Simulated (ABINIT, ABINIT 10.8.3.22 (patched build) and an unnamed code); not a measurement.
## RbBH4 (F-43m): one GW calculation in two programs

Wanted: a cross-check of GW on RbBH4 (F-43m) between programs and kinds of potentials.

Main program and level: ABINIT 10.8.3.22 (patched build) and the unnamed code; PBEsol and many-body steps on it, plane waves.

### Step 1. Set-up

It takes space group F-43m (No. 216, cubic). The conventional cell has a = 6.906 Å, b = 6.906 Å, c = 6.906 Å, α = 90.00°, β = 90.00°, γ = 90.00°. Nearest to Rb lie 12 H at 2.92 Å and 6 B at 3.45 Å. Nearest to B lie 4 H at 1.23 Å and 6 Rb at 3.45 Å. Nearest to H lie 1 B at 1.23 Å and 6 H at 2.00 to 2.88 Å and 3 Rb at 2.92 Å. Farther neighbours are not listed.

The cell and positions are those that the Materials Project relaxed with its own functionals (PBE, PBE+U or r2SCAN), kept fixed.

### Step 2. Empty states on the mesh, 2×2×2 mesh, 155 bands

This step: ABINIT 10.8.3.22 (patched build); DFT, PBEsol, plane waves, norm-conserving pseudopotentials.

The sums over transitions need many empty states on a uniform mesh; this step solves for them.

run.abi

```
acell 3*1.0 Angstrom
rprim 
  -0.000000000000 3.453240220000 3.453240220000
  3.453240220000 -0.000000000000 3.453240220000
  3.453240220000 3.453240220000 -0.000000000000
ntypat 3
znucl 37 5 1
natom 6
typat 1 2 3 3 3 3
xred 
  0.000000000000 0.000000000000 0.000000000000
  0.500000000000 0.500000000000 0.500000000000
  0.602415200000 0.602415200000 0.602415200000
  0.192754400000 0.602415200000 0.602415200000
  0.602415200000 0.602415200000 0.192754400000
  0.602415200000 0.192754400000 0.602415200000
pp_dirpath "pseudos"
pseudos "Rb.upf, B.upf, H.upf"
ecut 34
ngkpt 2 2 2
nshiftk 1
shiftk 0 0 0
kptopt 1
chksymbreak 0
iscf -2
irdden 1
istwfk *1
nband 155
nbdbuf 14
tolwfr 1e-09
nstep 60
prtvol 0
indata_prefix "in"
outdata_prefix "out"
tmpdata_prefix "tmp"
```

The run is started by

```console
$ abinit run.abi > log
```

Numbers of over 12 decimals in the logs are rounded to 6 here.

What it wrote:

```text
.Version 10.8.3.22 of ABINIT. v10.8.2 released Aug 2026.

 Symmetries : space group F-4 3 m (#216); Bravais cF (face-center cubic)
[... echo of the input left out ...]
== DATASET  1 ==================================================================
-   mpi_nproc: 1, omp_nthreads: -1 (-1 if OMP is not activated)

--- !DatasetInfo
iteration_state: {dtset: 1, }
dimensions: {natom: 6, nkpt: 3, mband: 155, nsppol: 1, nspinor: 1, nspden: 1, mpw: 5290, }
cutoff_energies: {ecut:  34.0, pawecutdg:  -1.0, }
[...]
2.60543    2.60543    2.60543    2.63173    2.63173    2.66715    2.72237    2.74942
   2.74942    2.74942    2.78627    2.78627    2.78628    2.86536    2.88851    2.89042
   2.89142    2.89252    2.89649
 prteigrs : prtvol=0 or 1, do not print more k-points.

== END DATASET(S) ==============================================================
================================================================================

 -outvars: echo values of variables after computation  --------
            nband         155
             nkpt           3
          spgroup         216
 [... the other variables as echoed above ...]

 Calculation completed.
```

It took 89 s on 1 MPI rank of Arm Neoverse V1, shared host; peak memory 0.12 GiB.

Numbers from this step:

| Quantity | Value |
| --- | --- |
| gap | 5.909 eV |
| k of the valence top | 0, 0, 0 |
| k of the conduction bottom | 0.5, 0.5, 0 |
| least direct gap | 6.018 eV |
| k points computed | 3 |
| lowest point of the top converged band, above the valence top | 74.3886 eV |

On this mesh the gap is 5.909 eV.

The density comes from a self-consistent run that is not shown.

### Step 3. Screening, 2×2×2 mesh, 62 bands, screening to 114.3 eV

The RPA dielectric matrix is built and inverted for each q.

This step: RPA screening on PBEsol, plane waves, norm-conserving pseudopotentials.

Edit run.abi of step 2 so:

```diff
@@ -24,10 +24,11 @@
 chksymbreak 0
-iscf -2
-irdden 1
 istwfk *1
-nband 155
-nbdbuf 14
-tolwfr 1e-09
-nstep 60
-prtvol 0
+occopt 1
+irdwfk 1
+optdriver 3
+nband 62
+ecuteps 4.2
+inclvkb 2
+awtr 1
+symchi 1
 indata_prefix "in"
```

The run is started by

```console
$ abinit run.abi > log
```

What it wrote:

```text
.Version 10.8.3.22 of ABINIT. v10.8.2 released Aug 2026.

 Symmetries : space group F-4 3 m (#216); Bravais cF (face-center cubic)
[... echo of the input left out ...]
== DATASET  1 ==================================================================
-   mpi_nproc: 1, omp_nthreads: -1 (-1 if OMP is not activated)

--- !DatasetInfo
iteration_state: {dtset: 1, }
dimensions: {natom: 6, nkpt: 3, mband: 62, nsppol: 1, nspinor: 1, nspden: 1, mpw: 5290, }
cutoff_energies: {ecut:  34.0, pawecutdg:  -1.0, }
electrons: {nelect:   1.60000000E+01, charge:   0.00000000E+00, occopt:   1.00000000E+00, tsmear:   1.00000000E-02, }

 SCREENING: Calculation of the susceptibility and dielectric matrices

 Based on a program developped by R.W. Godby, V. Olevano, G. Onida, and L. Reining.
 Incorporated in ABINIT by V. Olevano, G.-M. Rignanese, and M. Torrent.
.Using double precision arithmetic ; gwpc =  8

[... cell and pseudopotentials left out ...]
--------------------------------------------------------------------------------

 ==== K-mesh for the wavefunctions ====
 Number of points in the irreducible wedge :     3
[... list of points left out ...]
 Together with 24 symmetry operations and time-reversal symmetry
 yields     8 points in the full Brillouin Zone.

 ==== Q-mesh for the screening function ====
 Number of points in the irreducible wedge :     3
[... list of points left out ...]
 Together with 24 symmetry operations and time-reversal symmetry
 yields     8 points in the full Brillouin Zone.

 setmesh: FFT mesh size selected  =    36x   36x   36
          total number of points  =        46656

 vcoul_init : cutoff-mode = AUXILIARY_FUNCTION
 q-points for optical limit:   1
     1)      0.000010    0.000020    0.000030

- screening: taking advantage of time-reversal symmetry
- Maximum band index for partially occupied states nbvw = 8
- Remaining bands to be divided among processors   nbcw = 54
- Number of bands treated by each node ~54

 Number of electrons calculated from density =   16.0000; Expected =   16.0000
 average of density, n =  0.028788
 r_s =    2.0241
 omega_plasma =   16.3667 [eV]

 calculating chi0 at frequencies [eV] :
  1    0.000000E+00    0.000000E+00
  2    0.000000E+00    1.636674E+01

--------------------------------------------------------------------------------
  q-point number  1        q = ( 0.000000, 0.000000, 0.000000) [r.l.u.]
--------------------------------------------------------------------------------
[... chi0 elements left out ...]
 For q-point:  0.000010 0.000020 0.000030
  dielectric constant =   2.3298
  dielectric constant without local fields =   2.6839

  Average fulfillment of the sum rule on Im[epsilon] for q-point    1 :     68.38  [%]
[... wings left out ...]
  q-point number  2        q = ( 0.500000, 0.000000, 0.000000) [r.l.u.]
--------------------------------------------------------------------------------
[... chi0 elements left out ...]
  Average fulfillment of the sum rule on Im[epsilon] for q-point    2 :     77.72  [%]

 [... 1 further q-points ...]
```

Elapsed: 8.6 s, on 1 MPI rank; peak memory 0.25 GiB.

This step gave:

```
ε∞ with local fields, on this mesh, along the program's q direction : 2.330
the same without local fields                                       : 2.684
plasma frequency                                                    : 16.37 eV
plane waves in the screening matrix                                 : 259
```

Local fields lower ε∞ by 13 %. On a Γ-centred mesh this coarse the value itself is usually too large, while a short band sum pulls it down.

### Step 4. ABINIT, norm-conserving, Godby-Needs plasmon pole

The self-energy is evaluated for the states that the input lists, and the levels follow from it, in one-shot runs by the linearised quasiparticle equation.

This step: G0W0 on PBEsol, plane waves, norm-conserving pseudopotentials.

Edit run.abi of step 3 so:

```diff
@@ -27,8 +27,17 @@
 irdwfk 1
-optdriver 3
+optdriver 4
 nband 62
+gwcalctyp 0
+ecutsigx 34
+symsigma 1
+nkptgw 2
+kptgw 
+  0.0000000000 0.0000000000 0.0000000000
+  0.5000000000 0.5000000000 0.0000000000
+bdgw 
+  6 12
+  7 10
 ecuteps 4.2
-inclvkb 2
-awtr 1
-symchi 1
+irdscr 1
+ppmodel 1
 indata_prefix "in"
```

The run is started by

```console
$ abinit run.abi > log
```

What it wrote:

```text
.Version 10.8.3.22 of ABINIT. v10.8.2 released Aug 2026.

 Symmetries : space group F-4 3 m (#216); Bravais cF (face-center cubic)
[... echo of the input left out ...]
== DATASET  1 ==================================================================
-   mpi_nproc: 1, omp_nthreads: -1 (-1 if OMP is not activated)

--- !DatasetInfo
iteration_state: {dtset: 1, }
dimensions: {natom: 6, nkpt: 3, mband: 62, nsppol: 1, nspinor: 1, nspden: 1, mpw: 5290, }
cutoff_energies: {ecut:  34.0, pawecutdg:  -1.0, }
electrons: {nelect:   1.60000000E+01, charge:   0.00000000E+00, occopt:   1.00000000E+00, tsmear:   1.00000000E-02, }

 SIGMA: Calculation of the GW corrections

 Based on a program developped by R.W. Godby, V. Olevano, G. Onida, and L. Reining.
 Incorporated in ABINIT by V. Olevano, G.-M. Rignanese, and M. Torrent.
.Using double precision arithmetic ; gwpc =  8

[... cell and pseudopotentials left out ...]
--------------------------------------------------------------------------------

 ==== K-mesh for the wavefunctions ====
 Number of points in the irreducible wedge :     3
[... list of points left out ...]
 Together with 24 symmetry operations and time-reversal symmetry
 yields     8 points in the full Brillouin Zone.

 ==== Q-mesh for screening function ====
 Number of points in the irreducible wedge :     3
[... list of points left out ...]
 Together with 24 symmetry operations and time-reversal symmetry
 yields     8 points in the full Brillouin Zone.

 vcoul_init : cutoff-mode = AUXILIARY_FUNCTION
 q-points for optical limit:   1
     1)      0.000010    0.000020    0.000030
 setmesh: FFT mesh size selected  =    50x   50x   50
          total number of points  =       125000

 Number of electrons calculated from density =   16.0000; Expected =   16.0000
 average of density, n =  0.028788
 r_s =    2.0241
 omega_plasma =   16.3667 [eV]

 === KS Band Gaps ===
  >>>> For spin  1
   Minimum direct gap =   6.0181 [eV], located at k-point      :   0.5000  0.5000  0.0000
   Fundamental gap    =   5.9086 [eV], Top of valence bands at :   0.0000  0.0000  0.0000
                                       Bottom of conduction at :   0.5000  0.5000  0.0000
 SIGMA fundamental parameters:
 PLASMON POLE MODEL  1
 number of plane-waves for SigmaX                 5209
 number of plane-waves for SigmaC and W            259
 number of plane-waves for wavefunctions          5209
 number of bands                                    62
 number of independent spin polarizations            1
 number of spinorial components                      1
 number of k-points in IBZ                           3
 number of q-points in IBZ                           3
 number of symmetry operations                      24
 number of k-points in BZ                            8
 number of q-points in BZ                            8
 number of frequencies for dSigma/dE                 9
 frequency step for dSigma/dE [eV]                0.25
 number of omega for Sigma on real axis              0
 max omega for Sigma on real axis  [eV]           0.00
 zcut for avoiding poles [eV]                     0.10

 EPSILON^-1 parameters (SCR file):
 dimension of the eps^-1 matrix on file            259
 dimension of the eps^-1 matrix used               259
 number of plane-waves for wavefunctions          5209
 number of bands                                    62
 number of q-points in IBZ                           3
 number of frequencies                               2
 number of real frequencies                          1
 number of imag frequencies                          1

 matrix elements of self-energy operator (all in [eV])

 Perturbative Calculation

--- !SelfEnergy_ee
iteration_state: {dtset: 1, }
kpoint     : [   0.000,    0.000,    0.000, ]
spin       : 1
KS_gap     :    6.167
QP_gap     :    8.940
Delta_QP_KS:    2.773
data: !SigmaeeData |
     Band     E0 <VxcDFT>   SigX SigC(E0)      Z dSigC/dE  Sig(E)    E-E0       E
        6  -2.776 -12.269 -16.117   2.136   0.821  -0.217 -13.675  -1.406  -4.182
        7  -2.776 -12.269 -16.117   2.136   0.821  -0.217 -13.675  -1.406  -4.182
        8  -2.776 -12.269 -16.117   2.136   0.821  -0.217 -13.675  -1.406  -4.182
        9   3.392  -7.687  -3.475  -2.630   0.864  -0.158  -6.321   1.367   4.758
       10   4.738  -7.771  -3.324  -2.536   0.871  -0.148  -6.106   1.664   6.403
       11   4.738  -7.771  -3.324  -2.536   0.871  -0.148  -6.106   1.664   6.403
       12   4.738  -7.771  -3.324  -2.536   0.871  -0.148  -6.106   1.664   6.403

--- !SelfEnergy_ee
iteration_state: {dtset: 1, }
kpoint     : [   0.500,    0.500,    0.000, ]
spin       : 1
KS_gap     :    6.018
QP_gap     :    8.727
Delta_QP_KS:    2.709
data: !SigmaeeData |
     Band     E0 <VxcDFT>   SigX SigC(E0)      Z dSigC/dE  Sig(E)    E-E0       E
        7  -2.885 -12.215 -16.036   2.110   0.822  -0.216 -13.622  -1.407  -4.293
        8  -2.885 -12.215 -16.036   2.110   0.822  -0.216 -13.622  -1.407  -4.293
        9   3.133  -6.780  -2.852  -2.441   0.875  -0.142  -5.478   1.302   4.435
       10   5.481  -7.575  -3.010  -2.796   0.868  -0.153  -6.041   1.535   7.015

== END DATASET(S) ==============================================================
================================================================================

 -outvars: echo values of variables after computation  --------
           etotal      0.0000000000E+00
            nband          62
             nkpt           3
          spgroup         216
 [... the other variables as echoed above ...]

 Calculation completed.
```

The job ended after 11 s (1 MPI rank; peak memory 0.24 GiB).

Numbers from this step:

```
G0W0 gap on the points computed              : 8.617 eV
starting gap on the mesh                     : 5.909 eV
k of the valence top                         : 0, 0, 0
k of the conduction bottom                   : 0.5, 0.5, 0
Z at the valence top                         : 0.821
Z at the conduction bottom                   : 0.875
least direct G0W0 gap on the computed points : 8.728 eV
```

The gap on the mesh goes from 5.91 eV to 8.62 eV, a correction of +2.71 eV.

### Step 5. Screening, 2×2×2 mesh, 62 bands, screening to 114.3 eV

This step: RPA screening on PBEsol, plane waves, norm-conserving pseudopotentials.

Edit run.abi of step 4 so:

```diff
@@ -27,17 +27,14 @@
 irdwfk 1
-optdriver 4
+optdriver 3
 nband 62
-gwcalctyp 0
-ecutsigx 34
-symsigma 1
-nkptgw 2
-kptgw 
-  0.0000000000 0.0000000000 0.0000000000
-  0.5000000000 0.5000000000 0.0000000000
-bdgw 
-  6 12
-  7 10
 ecuteps 4.2
-irdscr 1
-ppmodel 1
+inclvkb 2
+awtr 1
+symchi 1
+gwcalctyp 2
+nfreqre 16
+freqremax 40 eV
+nfreqim 8
+spmeth 1
+nomegasf 120
 indata_prefix "in"
```

The run is started by

```console
$ abinit run.abi > log
```

What it wrote:

```text
.Version 10.8.3.22 of ABINIT. v10.8.2 released Aug 2026.

 Symmetries : space group F-4 3 m (#216); Bravais cF (face-center cubic)
[... echo of the input left out ...]
== DATASET  1 ==================================================================
-   mpi_nproc: 1, omp_nthreads: -1 (-1 if OMP is not activated)

--- !DatasetInfo
iteration_state: {dtset: 1, }
dimensions: {natom: 6, nkpt: 3, mband: 62, nsppol: 1, nspinor: 1, nspden: 1, mpw: 5290, }
cutoff_energies: {ecut:  34.0, pawecutdg:  -1.0, }
electrons: {nelect:   1.60000000E+01, charge:   0.00000000E+00, occopt:   1.00000000E+00, tsmear:   1.00000000E-02, }

 SCREENING: Calculation of the susceptibility and dielectric matrices

 Based on a program developped by R.W. Godby, V. Olevano, G. Onida, and L. Reining.
 Incorporated in ABINIT by V. Olevano, G.-M. Rignanese, and M. Torrent.
.Using double precision arithmetic ; gwpc =  8

[... cell and pseudopotentials left out ...]
--------------------------------------------------------------------------------

 ==== K-mesh for the wavefunctions ====
 Number of points in the irreducible wedge :     3
[... list of points left out ...]
 Together with 24 symmetry operations and time-reversal symmetry
 yields     8 points in the full Brillouin Zone.

 ==== Q-mesh for the screening function ====
 Number of points in the irreducible wedge :     3
[... list of points left out ...]
 Together with 24 symmetry operations and time-reversal symmetry
 yields     8 points in the full Brillouin Zone.

 setmesh: FFT mesh size selected  =    36x   36x   36
          total number of points  =        46656

 vcoul_init : cutoff-mode = AUXILIARY_FUNCTION
 q-points for optical limit:   1
     1)      0.000010    0.000020    0.000030

- screening: taking advantage of time-reversal symmetry
- Maximum band index for partially occupied states nbvw = 8
- Remaining bands to be divided among processors   nbcw = 54
- Number of bands treated by each node ~54

 Number of electrons calculated from density =   16.0000; Expected =   16.0000
 average of density, n =  0.028788
 r_s =    2.0241
 omega_plasma =   16.3667 [eV]

 calculating chi0 at frequencies [eV] :
  1    0.000000E+00    0.000000E+00
  2    2.666667E+00    0.000000E+00
  3    5.333333E+00    0.000000E+00
[...]
23    0.000000E+00    4.168323E+01
 24    0.000000E+00    5.869044E+01

--------------------------------------------------------------------------------
  q-point number  1        q = ( 0.000000, 0.000000, 0.000000) [r.l.u.]
--------------------------------------------------------------------------------
[... chi0 elements left out ...]
  [... further frequencies ...]

 No. of calculated frequencies >  15, stop printing
 For q-point:  0.000010 0.000020 0.000030
  dielectric constant =   2.3311
  dielectric constant without local fields =   2.6856

  Average fulfillment of the sum rule on Im[epsilon] for q-point    1 :     68.38  [%]
[... wings left out ...]
  q-point number  2        q = ( 0.500000, 0.000000, 0.000000) [r.l.u.]
--------------------------------------------------------------------------------
[... chi0 elements left out ...]
  [... further frequencies ...]

 No. of calculated frequencies >  15, stop printing
  Average fulfillment of the sum rule on Im[epsilon] for q-point    2 :     77.72  [%]

 [... 1 further q-points ...]
```

Run time: 12 s. Hardware: 1 MPI rank; peak memory 0.39 GiB.

Numbers from this step:

- ε∞ with local fields, on this mesh, along the program's q direction: 2.331
- the same without local fields: 2.686
- plasma frequency: 16.37 eV
- plane waves in the screening matrix: 259

(Part 1 of 2 ends here.)

[Paths, hosts, dates, memory and timing lines, banners, echoed tables and standing remarks are left out of the program output.]

[Logs are printed without paths, hosts, clocks, repeated set-up lines and the standing remarks that a program may print on its own settings, such as how far it seeks lower states.]

[Runs of the session that timed out or met a known fault of the program may be left out.]

[Hosts, paths, dates, database ids (printed as entryN), source tags and the programs' standing remarks are cut or masked in the printed files.]

[G0W0 gaps are taken among the corrected bands and points alone; a level outside them can change the order at an edge.]

[Where the unnamed code stands beside ABINIT at settings called matched, ABINIT's density can come from a denser mesh and the files from another edition; pairs whose starting gaps differed by over 0.03 eV were left out, so agreement reads better than it is.]
